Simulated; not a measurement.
# Charge state −1 of V_B in BP (F-43m), part 2 of 2

Aim: the structure, spin and electronic states of V_B in BP (F-43m) with charge −1. The model is a cell of 54 host atoms with 1 B taken out.

Plane-wave PAW DFT, r2SCAN; relaxation and single points of a defect supercell at fixed charge in a uniform background.

So far: Set-up; Geometry, r2SCAN.

### Step 3. Levels and charges at this geometry

Level of this step: plane-wave PAW DFT, r2SCAN; single point of a charged defect supercell on the structure relaxed with r2SCAN; PAW set soft_1.

This run also reports how far each state near the gap is spread.

qm1.point/input.yaml reads:

```yaml
crystal:
  checkpoint: "../qm1.relax.run"
  host: checkpoint
total_charge: -1
basis:
  ecutwfc: 500
  xc_grid: 2
hamiltonian:
  xc: r2scan
  pseudopotentials: { kind: paw, paw: { folder: soft_1 } }
kpoints:
  mp_grid: { grid: [2, 2, 2], shift: [0.5, 0.5, 0.5] }
scf:
  occupations: { method: fixed }
  max_iter: 80
output:
  forces: true
  eigenvalues: true
  charged_corrections:
    epsilon: 9.31
    static_epsilon: 9.42
    defect_position: [0.666667, 0.333333, 0.666667]
  eigenstates: { localisation: true }
  populations: true
  band_densities: [{ bands: [v1, v1] }, { bands: [c1, c1] }]
  write_density: true
  write_potential: true
  volumetric_format: npy
  elf: true
checkpoint:
  read: "../qm1.relax.run"
  write: "../qm1.point.run"
  compress: false
  write_wavefunctions: false
  write_every: 100000
```

On the command line:

```sh
> dft run input.yaml --threads 8 --pin off --max-ram 15073MiB --backend cpu --events-out ev --progress --plain --runs-dir out
```

Numbers of over 12 decimals in the logs are rounded to 6 here.

The log of the run:

```text
[...]
crystal.checkpoint: the structure is that of <dir>, a `relax` run, at its step 7: its result, under r2scan at a charge of -1 e; 53 atoms read, 0 with a starting moment; crystal.structure_sha256 for this input is
[...]
Crystal: 53 atoms, lattice volume = 602.196 Å³
Basis set: ecut = 500 eV, 15353 PW (Γ), exchange–correlation on 144×144×144 points (8 copies of the dense FFT grid, shifted against one another)
Bands: 160, of which v1, the nominal top of the filled ones, is band 107 counted from 1 (106 counted from 0)
Symmetry: 1 space group operations
[...]
k-points: 4 of 8 (time reversal used)
[...]
SCF iter   1: F=—  HF=-24578.983495 eV  |F-HF|=—  |Δ(HF+E_count)|=         —  Δρ=7.49e-7  dr2=2.81e-9  dr2_τ=8.57e-11  ethr=4.16e-12  ⟨swp⟩=3.0  Hψ=1499  notcnv=0
[...]
SCF iter   2: F=-24578.983495 eV  HF=-24578.983495 eV  |F-HF|=7.24e-10  |Δ(HF+E_count)|=   1.10e-9  Δρ=4.84e-7  dr2=1.12e-9  dr2_τ=1.46e-11  ethr=1.31e-12  ⟨swp⟩=8.2  Hψ=2886  notcnv=0
SCF 1 converged in 2 iterations: F = -24578.983495 eV  dr2 = 1.12e-9
[...]
SCF converged after 2 iterations
Free energy (F): -24578.983495 eV
[...]
Internal energy: -24578.983495 eV  (E = F + TS)
E sigma→0 (E₀):  -24578.983495 eV
Fermi energy:    10.427070 eV
[...]
--- Forces (eV/Å), atoms counted from 1 ---
  atom   1  B      0.00003227    -0.00010808     0.00004792
  atom   2  P     -0.00072220     0.00110165     0.00083779
  [... 6 atoms left out ...]
  atom   9  B      0.00176049    -0.00089490    -0.00121328
  [... 12 atoms left out ...]
  atom  22  P     -0.00133193    -0.00085342    -0.00227702
  [... 1 atom left out ...]
  atom  24  P     -0.00477777     0.00103532    -0.00233654
  atom  25  B      0.00084633    -0.00080046    -0.00044764
  [... 2 atoms left out ...]
  atom  28  P     -0.00148834     0.00056585     0.00355316
  [... 8 atoms left out ...]
  atom  37  B      0.00317551     0.00144813    -0.00116455
  [... 2 atoms left out ...]
  atom  40  P      0.00047600    -0.00094831     0.00058900
  atom  41  B      0.00161990    -0.00067698     0.00134067
  [... 8 atoms left out ...]
  atom  50  B      0.00300252    -0.00093568     0.00084797
  [... 1 atom left out ...]
  atom  52  B      0.00067684    -0.00014674     0.00018800
  [... 1 atom left out ...]
  max |Σ_I F_I| component: 1.28e-3 eV/Å
--- Charged-cell corrections in eV (Makov–Payne, q = -1.000 e, ε = 9.310 of the electrons, 9.420 with the ions) ---
[...]
E_corr1          = +0.264504  (monopole, q²α_M/2εL)
  F Makov-Payne    = n/a  (the rows are of the electrons' constant alone; dft place-levels tells what screens the charge)
[...]
--- Band table (eV) ---
[...]
[... further k-points left out ...]
--- Löwdin populations: 53 sites ---
  site symbol       q [e]
     0      B      3.6799
     1      P      4.2908
  [... 6 atoms left out ...]
     8      B      3.6510
  [... 12 atoms left out ...]
    21      P      4.6533
  [... 1 atom left out ...]
    23      P      4.5327
    24      B      3.6528
  [... 2 atoms left out ...]
    27      P      4.5723
  [... 8 atoms left out ...]
    36      B      3.6693
  [... 2 atoms left out ...]
    39      P      4.5513
    40      B      3.6640
  [... 8 atoms left out ...]
    49      B      3.6662
  [... 1 atom left out ...]
    51      B      3.6717
  [... 1 atom left out ...]
  spilling = 0.008757 (of n_electrons = 214.000000)
--- Band densities, each state counted as filled ---
  window                                       electrons  max residual (eV)  cut levels
  bands: [v1, v1]                               2.000000             3.2e-9           0
  bands: [c1, c1]                               2.000000             1.6e-5           0
```

Elapsed: 13 s, on 8 threads of Intel Xeon Platinum 8375C at 2.90GHz (Ice Lake), shared host; peak memory 2.6 GiB.

From eigenstates.tsv, first k-point; energies on the run's zero. The participation number counts the atoms that a state is spread over, of 53; bands count from 0.

| spin | band | energy (eV) | occupation | participation | largest share on | share |
| --- | --- | --- | --- | --- | --- | --- |
| both | 101 | 8.369 | 2.00 | 42.3 | P22 | 0.04 |
| both | 102 | 8.404 | 2.00 | 45.2 | P47 | 0.03 |
| both | 103 | 9.058 | 2.00 | 42.0 | P28 | 0.06 |
| both | 104 | 9.079 | 2.00 | 42.8 | P24 | 0.04 |
| both | 105 | 9.878 | 2.00 | 7.5 | P22 | 0.33 |
| both | 106 | 10.427 | 2.00 | 9.1 | P28 | 0.28 |
| both | 107 | 10.582 | 0.00 | 9.6 | P24 | 0.24 |
| both | 108 | 11.492 | 0.00 | 51.8 | P8 | 0.03 |
| both | 109 | 11.536 | 0.00 | 51.2 | P53 | 0.03 |
| both | 110 | 11.555 | 0.00 | 50.4 | P14 | 0.03 |
| both | 111 | 11.830 | 0.00 | 48.5 | B7 | 0.03 |

Löwdin populations of the atoms near the centre, and their excess over far atoms of the same element, which can also hold differences between inequivalent host sites (the log counts sites from 0):

| atom | distance from the centre (Å) | electrons | excess |
| --- | --- | --- | --- |
| P24 | 1.87 | 4.533 | 0.262 |
| P40 | 1.87 | 4.551 | 0.280 |
| P22 | 1.88 | 4.653 | 0.382 |
| P28 | 1.88 | 4.572 | 0.301 |
| B9 | 3.10 | 3.651 | -0.030 |
| B25 | 3.10 | 3.653 | -0.028 |
| B52 | 3.11 | 3.672 | -0.009 |
| B41 | 3.13 | 3.664 | -0.017 |

Smooth density of the highest filled band in the ac plane at fractional y = 0.333, through the centre, with atoms of B within 0.45 Å of it.

Ten steps, logarithmic in the rise over the least value, from '_' (0.00 Å⁻³) to '@' (0.15 Å⁻³), each cell a mean:
```
......____....::::::------::--==++**++--..______....::
............::::::..::::----::----==++==::............
________....::::..____..::==++++==--::::..............
__________..::::..______::==**####**==::..____......__
____________..::::______..--++**####**==::..____......
::..............::::__..::::--==++****++==--......::..
------::::------::--::..--++++==----==++++==--..::--::
==++==----==++++====++----**####++--..==++**++----++++
==++++++==++++**++==++++--**%%@@%%**----++####++==++**
++====++==++++**++--==++====##@@@@%%**==++##%%##====++
==------======++==----==++====##@@@@##++==**####++::==
--::::::::--::----::..--==++====**%%##**====++**++::::
::::..__............__..--==++++--==++==--::------::::
--::..__________________..::==++++==::::..........::--
--::..____________________..::--++++++::__________::--
::::::......____________....::----====--::..____..::::
::::::::::::......______..::==++++++++::..::....::::::
....::------::::..______..::==++****++--....::::::::::
....::--====--::..______..::--==++++++--..__..::::::..
____..::--==--::::..______::--========--..____......__
______..::::----::..______..--======--::..______....__
__________..::::::::........::--==++==--..________..__
..__________....::::::::::::----==++++--::________....
....________..::::::----::----==++====--::________....
```
Columns run along a (9.5 Å), rows up along c (9.5 Å). Atoms in or near the plane, at fractional coordinates: B at (0.00, 0.00), B at (0.99, 0.34), B at (0.00, 0.67), B at (0.34, 0.99), B at (0.33, 0.33), B at (0.33, 0.66), B at (0.67, 0.00), B at (0.66, 0.33).

Smooth density of the lowest empty band in the ac plane at fractional y = 0.333, through the centre, with atoms of B within 0.45 Å of it.

Ten steps, logarithmic in the rise over the least value, from '0' (0.00 Å⁻³) to '9' (0.11 Å⁻³), each cell a mean:
```
232210012577654333333321011
122221112466543333223331001
011111222233346776411121100
000000122111258998641001221
000001222100357999752001222
100111232101246788641000232
222222343211345565412431133
344433344343356542036775234
345554444455456763257997534
334555444455446776457999633
432344333334433577556898624
432123222222221356544676435
542001222110112345433333355
542000122100001344321112466
531000022100012345421002467
444321011111122344332101345
676653100122223444433221212
467665210012222344433322111
245555432001123343222221100
012345554200024554311100010
000124665310002565421000121
100024676411211355421000122
100013577423432235421000123
111001356456554333321100122
```
Columns run along a (9.5 Å), rows up along c (9.5 Å). Atoms in or near the plane, at fractional coordinates: B at (0.00, 0.00), B at (0.99, 0.34), B at (0.00, 0.67), B at (0.34, 0.99), B at (0.33, 0.33), B at (0.33, 0.66), B at (0.67, 0.00), B at (0.66, 0.33).

Electrostatic potential energy in the ac plane at fractional y = 0.333, through the centre, with atoms of B within 0.45 Å of it. With pseudopotentials it is smooth inside the atoms' cores, unlike the true potential.

Ten even steps from '_' (-32 eV) to '@' (13 eV), each cell a mean:
```
____++%%########::____==%%########::____++%%##**####::
++==**##++----**##==--++##**--==**##++==**##++----**##
%%%%%%%%**::..--##%%%%%%%%##--..--**%%%%%%%%**::..--##
%%@@@@@@%%**----**%%@@@@@@%%**----++%%@@@@@@%%**====**
%%@@@@@@@@%%######%%@@@@@@@@@@##**##%%@@@@@@@@%%######
%%@@@@@@@@@@%%####%%@@@@@@@@@@@@@@@@@@@@@@@@@@@@%%####
--##@@@@@@@@%%==..--##@@@@@@@@@@@@@@@@@@@@@@@@@@##--..
__::##%%%%%%%%==____::##@@@@@@@@@@@@@@@@@@@@%%%%%%--__
____++%%########::____++%%##**##@@@@@@@@@@%%****####::
++==**##++--==**##====**##++::::**@@@@@@@@%%++::==####
%%%%%%%%**::..==##%%%%%%%%**..__::##@@@@@@@@**--::++%%
@@@@@@@@%%**--==##%%@@@@@@%%++::--**%%@@@@@@%%##++++##
@@@@@@@@@@%%######%%@@@@@@@@%%##**##%%@@@@@@@@@@%%##%%
%%@@@@@@@@@@%%####%%@@@@@@@@@@%%####%%@@@@@@@@@@%%****
::##@@@@@@@@##--..--##@@@@@@@@##--..--##@@@@@@@@##::__
__::##%%%%%%%%--____::##%%%%%%%%--____::##%%%%%%%%--__
__..**%%######**::____++%%######**::__..++%%##**##**::
++++####++--==**##++==**##++--==**##++==**##++::--**##
%%%%%%%%**::..==##%%%%%%%%**::..==##%%%%%%%%**::..==##
%%@@@@@@%%**--==##%%@@@@@@%%**--==##%%@@@@@@%%**--==##
%%@@@@@@@@%%######%%@@@@@@@@%%######%%@@@@@@@@%%######
%%@@@@@@@@@@%%####%%@@@@@@@@@@%%####%%@@@@@@@@@@%%####
::##@@@@@@@@%%++..--##@@@@@@@@%%==..--##@@@@@@@@%%==..
__::##%%%%@@%%==____::##@@@@@@%%==____::##%%%%%%%%==__
```
Columns run along a (9.5 Å; values clipped at the 3rd and 97th percentile), rows up along c (9.5 Å). Atoms in or near the plane, at fractional coordinates: B at (0.00, 0.00), B at (0.99, 0.34), B at (0.00, 0.67), B at (0.34, 0.99), B at (0.33, 0.33), B at (0.33, 0.66), B at (0.67, 0.00), B at (0.66, 0.33).

From the caveats of place-levels on the r2SCAN run of this state at a 2×2×2 shifted mesh, each cut to its opening words:

- charge −1: it parts from the run at its places by a charge that spreads by about 1.4 Å along one vector (1.3 Å or more is wide), by its potential at epsilon 9.31, taken [...]
- charge −1: its alignment with the host at atomic sites is doubtful: the mean over the far sites moves by +0.0632 eV from their farther parts to their nearer, more than [...]
- charge −1: filled levels lie above empty ones at the fixed electron count

### Step 4. Summary of results

- charge: −1
- total moment: none, the run has no spin polarisation
- energy over the lowest state of this charge, uncorrected: 0.14 eV
- energy gained in the first finished relaxation of this state as set up: 1.62 eV, from the randomly displaced start
- largest displacement from the ideal sites: 0.10 Å
- atoms nearest to the centre: P 1.87, P 1.87, P 1.88, P 1.88, B 3.10, B 3.10, B 3.11, B 3.13, B 3.14, B 3.15, B 3.15, B 3.16 Å
- correction by place-levels, image charge and alignment (r2SCAN): 0.45 eV
- states at the filling edge: highest filled above lowest empty

In words: At charge −1 the cell relaxes by 1.62 eV from its start (a figure that depends in part on that start) in its first finished relaxation; after the last one (r2SCAN) atoms stand up to 0.10 Å from the ideal sites. place-levels (r2SCAN) holds charge −1 at 2 μB (lowest) and 0 μB (0.15 eV over the lowest), and puts (0/−1) at 0.69 eV and (−1/−2) at 1.39 eV (with band filling) (no change of the lowest state) above the valence top, with a gap of 1.34 eV. Another run of this charge, with another spin or start, lies 0.14 eV lower under r2SCAN at a 2×2×2 shifted mesh, a margin that sampling or further relaxation can turn. The energy fell by 1.622 eV from the randomly displaced start; against the sites as typed, P24 ends farthest off, by 0.10 Å, once the mean shift is taken out. Under r2SCAN at a 2×2×2 shifted mesh, the highest filled level lies above the lowest empty one, over k-points or spin channels, which fixed occupations don't describe. Keep in mind: r2SCAN makes the gap too small and tends to spread out bound carriers.

[Logs are printed without paths, hosts, clocks, repeated set-up lines and the standing remarks that a program may print on its own settings, such as how far it seeks lower states.]

[Hosts, paths, dates, database ids (printed as entryN), source tags and the programs' standing remarks are cut or masked in the printed files.]

[A defect's name tells the site on which it was built; relaxed atoms can leave that site.]

[For some hosts the program warned that the k-mesh of the response run may be too coarse for force constants and the static dielectric constant; such warnings are not shown here.]
